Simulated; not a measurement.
# CoCl2: parallel and opposed starts, part 2 of 2

Wanted: the moments of CoCl2 and the energy of each order that was tried.

Plane-wave spin-polarised DFT; first run at PBEsol with U = 2.1 eV on Co d; each input names its own settings.

So far, largest site moment (μB): step 2 (start 1: ferro +) 2.56; step 3 (start 2: antiferro q=(0,1/2,0) +−) 2.55.

### 4. Order 3, typed as antiferro q=(0,0,1/2) +−

Level of this step: PBEsol with U = 2.1 eV on Co d; plane-wave spin-polarised DFT, collinear, default PAW files, self-consistent single point.

The density is converged from the given moments; the state reached depends on that start.

To compare like with like, the orbital state of the lowest run so far is carried over.

This order needs a doubled cell of 6 atoms.

This run holds the same structure in another cell (b 7.080 → 3.540 Å, c 5.973 → 11.945 Å).

input.yaml reads:

```yaml
crystal:
  lattice:
    - [3.5400119547, 0.0, 0.0]
    - [-1.7700059773, 3.0657402824, 0.0]
    - [0.0, 0.0, 11.94501254]
  atoms:
    - { symbol: Co, position: [0.0, 0.0, 0.0], spin: 3.0 }
    - { symbol: Co, position: [0.0, 0.0, 0.5], spin: -3.0 }
    - { symbol: Cl, position: [0.66666667, 0.33333333, 0.38912756] }
    - { symbol: Cl, position: [0.66666667, 0.33333333, 0.88912756] }
    - { symbol: Cl, position: [0.33333333, 0.66666667, 0.11087244] }
    - { symbol: Cl, position: [0.33333333, 0.66666667, 0.61087244] }
magnetization:
  spin_polarized: true
kpoints:
  mp_grid: { grid: [10, 10, 3] }
hamiltonian:
  xc: pbesol
  hubbard:
    occupation_matrices:
      a0_more:
        matrix:
          - [0.998, 0.0, 0.0, 0.0, 0.0]
          - [0.0, 0.9965, 0.0, 0.0, 0.0002]
          - [0.0, 0.0, 0.9965, 0.0002, 0.0]
          - [0.0, 0.0, 0.0002, 0.9961, 0.0]
          - [0.0, 0.0002, 0.0, 0.0, 0.9961]
      a0_less:
        matrix:
          - [0.0457, 0.0, 0.0, 0.0, 0.0]
          - [0.0, 0.6215, 0.0, 0.0, -0.3957]
          - [0.0, 0.0, 0.6215, -0.3957, 0.0]
          - [0.0, 0.0, -0.3957, 0.5578, 0.0]
          - [0.0, -0.3957, 0.0, 0.0, 0.5578]
    sites:
      - { site: 0, l: d, u_eff: 2.1, starting_ns: [{ spin: up, occupation_matrix: a0_more }, { spin: down, occupation_matrix: a0_less }] }
      - { site: 1, l: d, u_eff: 2.1, starting_ns: [{ spin: up, occupation_matrix: a0_less }, { spin: down, occupation_matrix: a0_more }] }
scf:
  occupations: { method: fermi_dirac, width: 0.02 }
  lower_state_search: "off"
checkpoint:
  write: ground.run
  compress: false
  write_wavefunctions: false
  write_every: 100000
```

On the command line:

```
> dft run input.yaml --threads 2 --pin off --max-ram 5120MiB --backend cpu --events-out ev --progress --plain --runs-dir out
```

Numbers of over 12 decimals in the logs are rounded to 6 here.

Log:

```text
[...]
Crystal: 6 atoms, lattice volume = 129.636 Å³
Basis set: ecut = 420 eV, 2517 PW (Γ)
Bands: 41, of which v1, the nominal top of the filled ones, is band 31 counted from 1 (30 counted from 0)
Symmetry: 12 space group operations
[...]
k-points: 36 of 300
[...]
Starting moments: Σ|m| = 6 μB on 2 of 6 sites
[...]
Free energy (F): -14431.265150 eV
[...]
Internal energy: -14431.265150 eV  (E = F + TS)
E sigma→0 (E₀):  -14431.265150 eV
Fermi energy:    5.073026 eV
[...]
--- Specified on-site occupations, and those of the state reported ---
  electrons in the specified blocks: 14.7750 specified, 14.7775 found
[...]
Occupation matrices written to <dir>
[key lines of the parts left out:]
SCF converged after 15 iterations
Magnetization: 0.0000 μB (31.0000 up, 31.0000 down)
```

It took 12 s on 2 threads of Arm Neoverse V1, shared host; peak memory 0.59 GiB.

Site moment by atom:

```
atom  site moment (μB)
 Co1              2.56
 Co2             -2.56
 Cl3             -0.15
 Cl4              0.15
 Cl5              0.15
 Cl6             -0.15
```

The run ends antiferromagnetic, with moments up to 2.56 μB, 0.513 meV an atom below the first run in free energy.

### 5. Start 4: antiferro q=(0,1/2,1/2) +−

The density is converged from the given moments; the state reached depends on that start.

The shells start from the occupation matrices of the lowest run so far, in the hope that the orders share one orbital state.

This order needs a doubled cell of 6 atoms.

This run holds the same structure in another cell (b 3.540 → 7.080 Å, c 11.945 → 6.943 Å, α 90.0 → 59.3°, β 90.0 → 104.8°).

input.yaml reads:

```yaml
crystal:
  lattice:
    - [3.5400119547, 0.0, 0.0]
    - [-3.5400119546, 6.1314805648, 0.0]
    - [-1.7700059773, 3.0657402824, 5.97250627]
  atoms:
    - { symbol: Co, position: [0.0, 0.0, 0.0], spin: 3.0 }
    - { symbol: Co, position: [0.0, 0.5, 0.0], spin: -3.0 }
    - { symbol: Cl, position: [0.66666667, 0.777539105, 0.77825512] }
    - { symbol: Cl, position: [0.66666667, 0.277539105, 0.77825512] }
    - { symbol: Cl, position: [0.33333333, 0.222460895, 0.22174488] }
    - { symbol: Cl, position: [0.33333333, 0.722460895, 0.22174488] }
magnetization:
  spin_polarized: true
kpoints:
  mp_grid: { grid: [10, 5, 10] }
hamiltonian:
  xc: pbesol
  hubbard:
    occupation_matrices:
      a0_more:
        matrix:
          - [0.998, 0.0, 0.0, 0.0, 0.0]
          - [0.0, 0.9964, 0.0, 0.0, 0.0001]
          - [0.0, 0.0, 0.9964, 0.0001, 0.0]
          - [0.0, 0.0, 0.0001, 0.9961, 0.0]
          - [0.0, 0.0001, 0.0, 0.0, 0.9961]
      a0_less:
        matrix:
          - [0.046, 0.0, 0.0, 0.0, 0.0]
          - [0.0, 0.6218, 0.0, 0.0, -0.3955]
          - [0.0, 0.0, 0.6218, -0.3955, 0.0]
          - [0.0, 0.0, -0.3955, 0.5579, 0.0]
          - [0.0, -0.3955, 0.0, 0.0, 0.5579]
    sites:
      - { site: 0, l: d, u_eff: 2.1, starting_ns: [{ spin: up, occupation_matrix: a0_more }, { spin: down, occupation_matrix: a0_less }] }
      - { site: 1, l: d, u_eff: 2.1, starting_ns: [{ spin: up, occupation_matrix: a0_less }, { spin: down, occupation_matrix: a0_more }] }
scf:
  occupations: { method: fermi_dirac, width: 0.02 }
  lower_state_search: "off"
checkpoint:
  write: ground.run
  compress: false
  write_wavefunctions: false
  write_every: 100000
```

Log:

```text
[...]
Crystal: 6 atoms, lattice volume = 129.636 Å³
Basis set: ecut = 420 eV, 2561 PW (Γ)
Bands: 41, of which v1, the nominal top of the filled ones, is band 31 counted from 1 (30 counted from 0)
Symmetry: 4 space group operations
[...]
k-points: 141 of 500
[...]
Starting moments: Σ|m| = 6 μB on 2 of 6 sites
[...]
Free energy (F): -14431.249790 eV
[...]
Internal energy: -14431.249790 eV  (E = F + TS)
E sigma→0 (E₀):  -14431.249790 eV
Fermi energy:    5.179088 eV
[...]
--- Specified on-site occupations, and those of the state reported ---
  electrons in the specified blocks: 14.7768 specified, 14.7745 found
[...]
Occupation matrices written to <dir>
[key lines of the parts left out:]
SCF converged after 16 iterations
Magnetization: 0.0000 μB (31.0000 up, 31.0000 down)
```

Wall time 37 s (2 threads); peak memory 1.2 GiB; 73 s of CPU time.

The run ends antiferromagnetic, with moments up to 2.55 μB, 2.05 meV an atom above the first run in free energy.

### 6. Run 5 (ferro +)

The same order again, its shells started from the orbital state of the lowest run.

input.yaml reads:

```yaml
crystal:
  lattice:
    - [3.5400119547, 0.0, 0.0]
    - [-1.7700059773, 3.0657402824, 0.0]
    - [0.0, 0.0, 5.97250627]
  atoms:
    - { symbol: Co, position: [0.0, 0.0, 0.0], spin: 3.0 }
    - { symbol: Cl, position: [0.66666667, 0.33333333, 0.77825512] }
    - { symbol: Cl, position: [0.33333333, 0.66666667, 0.22174488] }
magnetization:
  spin_polarized: true
kpoints:
  mp_grid: { grid: [10, 10, 6] }
hamiltonian:
  xc: pbesol
  hubbard:
    occupation_matrices:
      a0_more:
        matrix:
          - [0.998, 0.0, 0.0, 0.0, 0.0]
          - [0.0, 0.9964, 0.0, 0.0, 0.0001]
          - [0.0, 0.0, 0.9964, 0.0001, 0.0]
          - [0.0, 0.0, 0.0001, 0.9961, 0.0]
          - [0.0, 0.0001, 0.0, 0.0, 0.9961]
      a0_less:
        matrix:
          - [0.046, 0.0, 0.0, 0.0, 0.0]
          - [0.0, 0.6218, 0.0, 0.0, -0.3955]
          - [0.0, 0.0, 0.6218, -0.3955, 0.0]
          - [0.0, 0.0, -0.3955, 0.5579, 0.0]
          - [0.0, -0.3955, 0.0, 0.0, 0.5579]
    sites:
      - { site: 0, l: d, u_eff: 2.1, starting_ns: [{ spin: up, occupation_matrix: a0_more }, { spin: down, occupation_matrix: a0_less }] }
scf:
  occupations: { method: fermi_dirac, width: 0.02 }
  lower_state_search: "off"
checkpoint:
  write: ground.run
  compress: false
  write_wavefunctions: false
  write_every: 100000
```

Log:

```text
[...]
Crystal: 3 atoms, lattice volume = 64.818 Å³
Basis set: ecut = 420 eV, 1285 PW (Γ)
Bands: 21, of which v1, the nominal top of the filled ones, is band 16 counted from 1 (15 counted from 0)
Symmetry: 12 space group operations
[...]
k-points: 72 of 600
[...]
Starting moments: Σ|m| = 3 μB on 1 of 3 sites
[...]
Per-site moments (μB) at R_I (Å): [(2.556842, 1.004604), (0.148688, 1.004604), (0.148688, 1.004604)]
Free energy (F): -7215.631036 eV
[...]
Internal energy: -7215.631036 eV  (E = F + TS)
E sigma→0 (E₀):  -7215.631036 eV
Fermi energy:    5.075882 eV
[...]
--- Specified on-site occupations, and those of the state reported ---
  electrons in the specified blocks: 7.3884 specified, 7.3880 found
[...]
Occupation matrices written to <dir>
[key lines of the parts left out:]
SCF converged after 12 iterations
Magnetization: 3.0000 μB (17.0000 up, 14.0000 down)
```

Elapsed: 6.8 s, on 2 threads; peak memory 0.44 GiB.

The run ends ferromagnetic, with moments up to 2.56 μB.

It ends on the same state as the earlier run of this order.

### 7. Start 6: antiferro q=(0,1/2,0) +−

The same order again, its shells started from the orbital state of the lowest run.

input.yaml, as its differences from that of step 6:

```diff
@@ -3,3 +3,3 @@
     - [3.5400119547, 0.0, 0.0]
-    - [-1.7700059773, 3.0657402824, 0.0]
+    - [-3.5400119546, 6.1314805648, 0.0]
     - [0.0, 0.0, 5.97250627]
@@ -7,4 +7,7 @@
     - { symbol: Co, position: [0.0, 0.0, 0.0], spin: 3.0 }
-    - { symbol: Cl, position: [0.66666667, 0.33333333, 0.77825512] }
-    - { symbol: Cl, position: [0.33333333, 0.66666667, 0.22174488] }
+    - { symbol: Co, position: [0.0, 0.5, 0.0], spin: -3.0 }
+    - { symbol: Cl, position: [0.66666667, 0.166666665, 0.77825512] }
+    - { symbol: Cl, position: [0.66666667, 0.666666665, 0.77825512] }
+    - { symbol: Cl, position: [0.33333333, 0.333333335, 0.22174488] }
+    - { symbol: Cl, position: [0.33333333, 0.833333335, 0.22174488] }
 magnetization:
@@ -12,3 +15,3 @@
 kpoints:
-  mp_grid: { grid: [10, 10, 6] }
+  mp_grid: { grid: [10, 5, 6] }
 hamiltonian:
@@ -33,2 +36,3 @@
       - { site: 0, l: d, u_eff: 2.1, starting_ns: [{ spin: up, occupation_matrix: a0_more }, { spin: down, occupation_matrix: a0_less }] }
+      - { site: 1, l: d, u_eff: 2.1, starting_ns: [{ spin: up, occupation_matrix: a0_less }, { spin: down, occupation_matrix: a0_more }] }
 scf:
```

Log:

```text
[...]
Crystal: 6 atoms, lattice volume = 129.636 Å³
Basis set: ecut = 420 eV, 2553 PW (Γ)
Bands: 41, of which v1, the nominal top of the filled ones, is band 31 counted from 1 (30 counted from 0)
Symmetry: 4 space group operations
[...]
k-points: 96 of 300
[...]
Starting moments: Σ|m| = 6 μB on 2 of 6 sites
[...]
Free energy (F): -14431.250709 eV
[...]
Internal energy: -14431.250709 eV  (E = F + TS)
E sigma→0 (E₀):  -14431.250709 eV
Fermi energy:    5.175090 eV
[...]
--- Specified on-site occupations, and those of the state reported ---
  electrons in the specified blocks: 14.7768 specified, 14.7749 found
[...]
Occupation matrices written to <dir>
[key lines of the parts left out:]
SCF converged after 16 iterations
Magnetization: 0.0000 μB (31.0000 up, 31.0000 down)
```

Wall time 26 s (2 threads); peak memory 0.95 GiB.

The run ends antiferromagnetic, with moments up to 2.55 μB, 1.89 meV an atom above the first run in free energy.

It ends on the same state as the earlier run of this order.

### 8. Ranking

Lowest of the starts tried; no proof of the ground state. Ranking, by row:

```
               typed order        final state  order kept  energy over the lowest (meV an atom)  energy (meV a magnetic atom)  largest moment (μB)  net moment (μB a cell)  atoms
  antiferro q=(0,0,1/2) +-  antiferromagnetic         yes                                     0                             0                2.556                       0      6
                   ferro +      ferromagnetic         yes                                 0.513                         1.539                2.557                       3      3
  antiferro q=(0,1/2,0) +-  antiferromagnetic         yes                                 2.407                         7.221                2.551                       0      6
antiferro q=(0,1/2,1/2) +-  antiferromagnetic         yes                                  2.56                          7.68                2.551                       0      6
```

### 9. Against a Heisenberg model

Couplings from a run on the lowest state (constrained moments), the nearest shells, then any above a tenth of the largest J:

```
 pair  distance (Å)  mean J (meV)  range within the shell (meV)
Co–Co          3.54         0.875                             0
Co–Co          5.97      -0.00473                             0
Co–Co          6.13       -0.0141                             0
Co–Co          6.94       -0.0251                             0
Co–Co          7.08        -0.376                             0
Co–Co          8.56       -0.0384                         0.076
Co–Co          9.26       -6.4e-4                             0
Co–Co          9.37      -0.00107                             0
```

With E = −Σ J e·e over ordered pairs, summed pair by pair out to 11.11 Å, the orders cost (meV a magnetic atom):

```
               typed order  self-consistent  from the couplings
  antiferro q=(0,0,1/2) +-              0.0                 0.0
                   ferro +              1.5                 1.6
  antiferro q=(0,1/2,0) +-              7.2                 7.3
antiferro q=(0,1/2,1/2) +-              7.7                 7.8
```

### 10. Summary of results

* lowest state found: antiferromagnetic (typed antiferro q=(0,0,1/2) +−)
* largest site moment in that state: 2.56 μB
* net moment a cell in that state: 0 μB
* next state: ferromagnetic, 1.54 meV a magnetic atom higher

Of the runs that finished, the antiferromagnetic state from the start «antiferro q=(0,0,1/2) +−» lies lowest, with moments up to 2.56 μB, 1.5 meV a magnetic atom below the next, a ferromagnetic state. The two lowest states lie so close that the mesh, the functional or spin–orbit coupling could swap them. The moments on Co change by no more than 1 % between the orders, so they keep their size. A coupling run on the lowest state with moments reads a negative rotation (-0.51 meV a cell at q = (0.00, 0.10, 0.00) of its cell, a point of a coarse mesh), so another order, collinear or not, may lie lower; for orders in the ranking the self-consistent energies outweigh this reading. The couplings rank the orders as the self-consistent runs do; the largest miss is 0.120 meV, on an order at 7.68 meV.

What this leaves open: The k meshes of the cells are not all equivalent, which blurs small differences. Only 4 distinct end states were reached, which is no proof of the ground state: further patterns and wavevectors are not in the ranking. The cell is a computed entry of a database, at its computed volume; whether it is the phase that this substance takes at low temperature was not checked, so the results belong to this structure alone. The program's own search for lower states was off in the run that this rests on.

[Logs and program files are shortened in this print: banners, set-up blocks, solver, clock and traceback lines can be left out without a mark of their own.]

[Logs are printed without paths, hosts, clocks, repeated set-up lines and the standing remarks that a program may print on its own settings, such as how far it seeks lower states.]

[Hosts, paths, dates, database ids (printed as entryN), source tags and the programs' standing remarks are cut or masked in the printed files.]

[Where a cell is said to come from a database of computed structures, the database is the Materials Project.]
